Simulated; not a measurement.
# Charge state −1 of H_i (bond centre, by O) in ZnO (P6_3mc), part 2 of 2

How does the lattice of ZnO (P6_3mc) respond to H_i (bond centre, by O) at charge −1, and which states lie at the filling edge? The model is a cell of 72 host atoms with 1 H put in.

Plane-wave PAW DFT, r2SCAN; relaxation and single points of a defect supercell at fixed charge in a uniform background.

So far: The starting structure; Geometry, r2SCAN.

**3. Single point on the relaxed structure**

Level of this step: plane-wave PAW DFT, r2SCAN; single point of a charged defect supercell on the structure relaxed with r2SCAN; PAW set soft_1.

Defect states can disperse in a cell of this size, so the energy is taken again at a 2×2×2 shifted mesh, on the relaxed structure. This run also reports how far each state near the gap is spread, and the spin density at the nuclei.

The sampling is now a 2×2×2 shifted mesh.

Input file qm1_M2.point/input.yaml:

```yaml
crystal:
  checkpoint: "../qm1_M2.relax.run"
  host: checkpoint
total_charge: -1
basis:
  ecutwfc: 500
  xc_grid: 2
hamiltonian:
  xc: r2scan
  pseudopotentials: { kind: paw, paw: { folder: soft_1 } }
kpoints:
  mp_grid: { grid: [2, 2, 2], shift: [0.5, 0.5, 0.5] }
magnetization:
  spin_polarized: true
  initial_magnetization: 2
  spin_locking: { lock_magnetization: hard }
scf:
  occupations: { method: fermi_dirac, width: 0.01 }
  max_iter: 60
output:
  forces: true
  eigenvalues: true
  charged_corrections:
    epsilon: [5.3, 5.3, 5.34]
    static_epsilon: [10.07, 10.07, 10.93]
    defect_position: [0.5, 0.333333, 0.470078]
  eigenstates: { localisation: true }
  populations: true
  efg: {}
checkpoint:
  read: "../qm1_M2.relax.run"
  write: "../qm1_M2.point.run"
  compress: false
  write_wavefunctions: false
  write_every: 100000
```

On the command line:

```bash
dft run input.yaml --threads 8 --pin off --max-ram 15073MiB --backend cpu --events-out ev --progress --plain --runs-dir out
```

Numbers of over 12 decimals in the logs are rounded to 6 here.

The program printed:

```text
[...]
crystal.checkpoint: the structure is that of <dir>, a `relax` run, at its step 9: its result, under r2scan at a charge of -1 e; 73 atoms read, 0 with a starting moment; crystal.structure_sha256 for this input is
[...]
Crystal: 73 atoms, lattice volume = 850.248 Å³
Basis set: ecut = 500 eV, 21561 PW (Γ), exchange–correlation on 144×144×160 points (8 copies of the dense FFT grid, shifted against one another)
Bands: 399, of which v1, the nominal top of the filled ones, is band 325 counted from 1 (324 counted from 0)
Symmetry: 1 space group operations
[...]
k-points: 4 of 8 (time reversal used)
[...]
Stability of the state it starts from, as read at its close in the collinear treatment: not read, because the mixer in use, unlike msr1, does not test its closes by its own steps (another_mixer); its run was given moments
Starting moments: Σ|m| = 2 μB on 73 of 73 sites; this step starts from the density that it was given
[...]
SCF iter  11: F=-140221.814872 eV  HF=-140221.814872 eV  |F-HF|=9.37e-9  |Δ(HF+E_count)|=   1.50e-8  Δρ=9.58e-7 (↑8.97e-7 ↓9.58e-7)  dr2=1.78e-8  dr2_τ=1.29e-10  dr2_m=4.52e-10  M=2.000 μB ∫|m|=2.077 μB  ethr=9.96e-12  ⟨swp⟩=3.4  Hψ=8523  notcnv=0
SCF 1 converged in 11 iterations: F = -140221.814872 eV  dr2 = 1.78e-8
[...]
this state was not tested for a lower state beside it, because the mixer in use, unlike msr1, does not test its closes by its own steps (another_mixer; see scf.mixing.algorithm and scf.lower_state_search)
SCF converged after 11 iterations
Magnetization: 2.0000 μB (326.0000 up, 324.0000 down)
Absolute magnetization: 2.1107 μB (∫|ρ↑−ρ↓|, with the PAW one-centre terms)
[...]
Per-site moments (μB) at R_I (Å): [(0.0022882, 0.812042), (0.00257659, 0.810189), (0.054183, 0.807286), [... 70 left out ...]
Free energy (F): -140221.814872 eV
[...]
Internal energy: -140221.814872 eV  (E = F + TS)
E sigma→0 (E₀):  -140221.814872 eV
Fermi energy:    9.373367 (↑ 10.112374, ↓ 7.890993) eV
[...]
--- Forces (eV/Å), atoms counted from 1 ---
  atom   1  Zn    -0.00947442     0.03409856    -0.02732356
  atom   2  Zn     0.00118673     0.00943805    -0.00370384
  atom   3  O      0.00783264    -0.04928673     0.00546223
  [... 23 atoms left out ...]
  atom  27  O     -0.02807604    -0.01486001     0.00640284
  [... 2 atoms left out ...]
  atom  30  Zn     0.00656552     0.03289749     0.01249297
  [... 1 atom left out ...]
  atom  32  O      0.01222964    -0.01188310    -0.02827549
  atom  33  Zn    -0.00918540     0.01266207    -0.00727370
  [... 1 atom left out ...]
  atom  35  O      0.01671386     0.08841941    -0.00515472
  [... 1 atom left out ...]
  atom  37  Zn    -0.04318152    -0.01422954     0.02691793
  atom  38  Zn     0.00061758    -0.00876352    -0.00575472
  [... 23 atoms left out ...]
  atom  62  Zn    -0.00412869    -0.01866683    -0.03287039
  [... 10 atoms left out ...]
  atom  73  H     -0.00902429    -0.08501459     0.02338601
  max |Σ_I F_I| component: 2.25e-3 eV/Å
--- PAW observables at the nuclei: V_zz in 10²¹ V/m², potentials from the cell's mean, atoms counted from 1 ---
  [... 4 lines on atoms farther from the defect left out ...]
  atom   3  O  V_zz =    +1.561663   η = 0.7177   by run symmetry: allowed
            electrostatic potential = -624.010562 V   contact ρ = 2156.109376 e/Å³   contact ρ_s (e/Å³): all electrons +1.203856, valence +1.252883
  [... 46 lines on atoms farther from the defect left out ...]
  atom  27  O  V_zz =    +1.517198   η = 0.7938   by run symmetry: allowed
[...]
atom  30  Zn V_zz =    +8.435599   η = 0.0710   by run symmetry: allowed
[...]
atom  32  O  V_zz =    -1.208503   η = 0.4720   by run symmetry: allowed
[...]
atom  33  Zn V_zz =    +5.430814   η = 0.1214   by run symmetry: allowed
[...]
atom  35  O  V_zz =    +7.062950   η = 0.0375   by run symmetry: allowed
[...]
atom  37  Zn V_zz =    -1.507103   η = 0.9766   by run symmetry: allowed
[...]
atom  38  Zn V_zz =    +4.571995   η = 0.4487   by run symmetry: allowed
[...]
atom  62  Zn V_zz =    +4.649898   η = 0.4445   by run symmetry: allowed
[...]
atom  73  H  V_zz =    +3.029272   η = 0.0020   by run symmetry: allowed
[...]
F Makov-Payne    = n/a  (the rows are of the electrons' constant alone; dft place-levels tells what screens the charge)
[...]
--- Band table (eV; the first three rows and the last of 8) ---
[...]
[... further k-points left out ...]
--- Löwdin populations: 73 sites ---
  site symbol       q [e]    m [muB]
     0     Zn     10.5376     0.0201
     1     Zn     10.5391     0.0212
     2      O      7.3201     0.0541
  [... 23 atoms left out ...]
    26      O      7.3206     0.0570
  [... 2 atoms left out ...]
    29     Zn     10.7521     0.2161
  [... 1 atom left out ...]
    31      O      7.3186     0.0644
    32     Zn     10.5340     0.0185
  [... 1 atom left out ...]
    34      O      7.0578     0.1265
  [... 1 atom left out ...]
    36     Zn     10.5491     0.0276
    37     Zn     10.5385     0.0218
  [... 23 atoms left out ...]
    61     Zn     10.5480     0.0308
  [... 10 atoms left out ...]
    72      H      0.8722     0.1689
  spilling = 0.009401 (of n_electrons = 650.000000)
```

Elapsed: 5.1 min, on 8 threads of Arm Neoverse V1, shared host; peak memory 10 GiB.

Under r2SCAN at a 2×2×2 shifted mesh the largest force component on this structure is 0.09 eV/Å.

States next to the filling edge at the first k-point, on the run's own zero (eigenstates.tsv). The participation number counts the atoms that a state is spread over, of 73; bands count from 0.

```csv
spin,band,energy (eV),occupation,participation,largest share on,share
down,318,6.491,1.00,59.5,O71,0.03
down,319,6.528,1.00,48.4,O12,0.03
down,320,6.540,1.00,56.5,O31,0.04
down,321,6.552,1.00,56.2,O15,0.04
down,322,6.684,1.00,59.7,O20,0.03
down,323,6.757,1.00,60.3,O7,0.03
down,324,9.488,0.00,66.9,Zn30,0.03
down,325,10.231,0.00,41.5,H73,0.07
down,326,10.447,0.00,59.7,Zn45,0.03
down,327,10.662,0.00,65.8,O39,0.02
down,328,11.187,0.00,51.1,H73,0.05
up,320,6.512,1.00,56.3,O31,0.04
up,321,6.520,1.00,55.3,O39,0.04
up,322,6.654,1.00,59.3,O20,0.03
up,323,6.727,1.00,59.2,O7,0.03
up,324,9.160,1.00,21.4,H73,0.13
up,325,9.832,1.00,44.3,H73,0.07
up,326,10.389,0.00,60.0,Zn45,0.02
up,327,10.558,0.00,60.5,Zn26,0.03
up,328,10.942,0.00,57.2,H73,0.04
up,329,11.324,0.00,58.3,O52,0.03
up,330,11.504,0.00,54.0,H73,0.04
```

Under r2SCAN at the first k-point of a 2×2×2 shifted mesh, the highest filled state is spin up, spread over 44 of 73 atoms, and the lowest empty one, 0.34 eV below it, is spin down, spread over 67 of 73 atoms.

Löwdin populations of the atoms near the centre, and their excess over far atoms of the same element, which can also hold differences between inequivalent host sites (the log counts sites from 0):

```csv
atom,distance from the centre (Å),electrons,excess
H73,0.54,0.872,-
Zn30,1.33,10.752,0.212
O35,1.55,7.058,-0.268
O3,2.54,7.320,-0.005
O27,2.56,7.321,-0.005
Zn38,2.63,10.538,-0.001
Zn62,2.64,10.548,0.008
O32,2.67,7.319,-0.007
```

The largest moments in the atoms' spheres: O32 0.07, O35 0.06, O27 0.06, O3 0.05, Zn30 0.04, O64 0.02 μB.

Isotropic hyperfine couplings from the contact spin densities (Fermi contact term with core polarisation, no dipolar part), the largest:

```csv
atom,isotope,distance from the centre (Å),contact spin density (e/Å³),A (MHz)
Zn30,67Zn,1.33,10.8,224.6
O35,17O,1.55,2.02,-90.6
O32,17O,2.67,1.28,-57.5
O3,17O,2.54,1.20,-54.1
O27,17O,2.56,1.09,-48.7
O64,17O,3.35,0.724,-32.5
O71,17O,6.36,0.705,-31.7
O23,17O,6.78,0.676,-30.4
O24,17O,4.70,0.653,-29.3
O63,17O,5.94,0.612,-27.5
```

From the caveats of place-levels on the r2SCAN run of this state at a 2×2×2 shifted mesh, each cut to its opening words:

- charge −1 (2 μB): it parts from the run at its places by a charge that spreads by about 2.4 Å along one vector (1.5 Å or more is wide), by its potential at epsilon [5.3, 5.3, [...]
- charge −1 (2 μB): its moments are held at its close (magnetization.spin_locking), by a field of 0.466 eV a Bohr magneton, and its energy and levels are of the state that this [...]
- charge −1 (2 μB): flagged: stability check not made

**4. What came out**

- charge: −1
- total moment: 2.00 μB, locked in the input
- energy over the lowest state of this charge, uncorrected: 0.95 eV
- energy gained in the first finished relaxation of this state as set up: 6.61 eV, from the start as set up
- largest displacement from the places given at the start: 0.56 Å
- neighbours of H73: O 1.01, Zn 1.87, Zn 2.31, Zn 2.33, Zn 2.37, O 2.93, O 2.94 Å
- highest filled state at the first k-point: spin up, spread over 44 of 73 atoms
- lowest empty state at the first k-point: 0.34 eV below it, spin down, spread over 67 of 73 atoms

**Reading.** At charge −1 the cell relaxes by 6.61 eV from its start (a figure that depends in part on that start) in its first finished relaxation; after the last one (r2SCAN) atoms stand up to 0.56 Å from the places given at the start; at the first k-point the highest filled state is spread over 44 of 73 atoms and the lowest empty one lies 0.34 eV below it. place-levels (r2SCAN) holds charge −1 at 0 μB (lowest) and 2 μB (0.99 eV over the lowest), and puts (0/−1) at 1.26 eV (with band filling) above the valence top, with a gap of 1.23 eV. Another run of this charge, with another spin or start, lies 0.95 eV lower under r2SCAN at a 2×2×2 shifted mesh, so this is not the ground state. The energy fell by 6.606 eV from the randomly displaced start; against the sites as typed, O35 ends farthest off, by 0.56 Å, once the mean shift is taken out. Under r2SCAN the spin or a carrier reads as spread out; as far as it is, those hyperfine couplings shrink as the cell grows and aren't those of a centre alone. Keep in mind: r2SCAN makes the gap too small and tends to spread out bound carriers.

[Logs are printed without paths, hosts, clocks, repeated set-up lines and the standing remarks that a program may print on its own settings, such as how far it seeks lower states.]

[Hosts, paths, dates, database ids (printed as entryN), source tags and the programs' standing remarks are cut or masked in the printed files.]

[A defect's name tells the site on which it was built; relaxed atoms can leave that site.]

[For some hosts the program warned that the k-mesh of the response run may be too coarse for force constants and the static dielectric constant; such warnings are not shown here.]
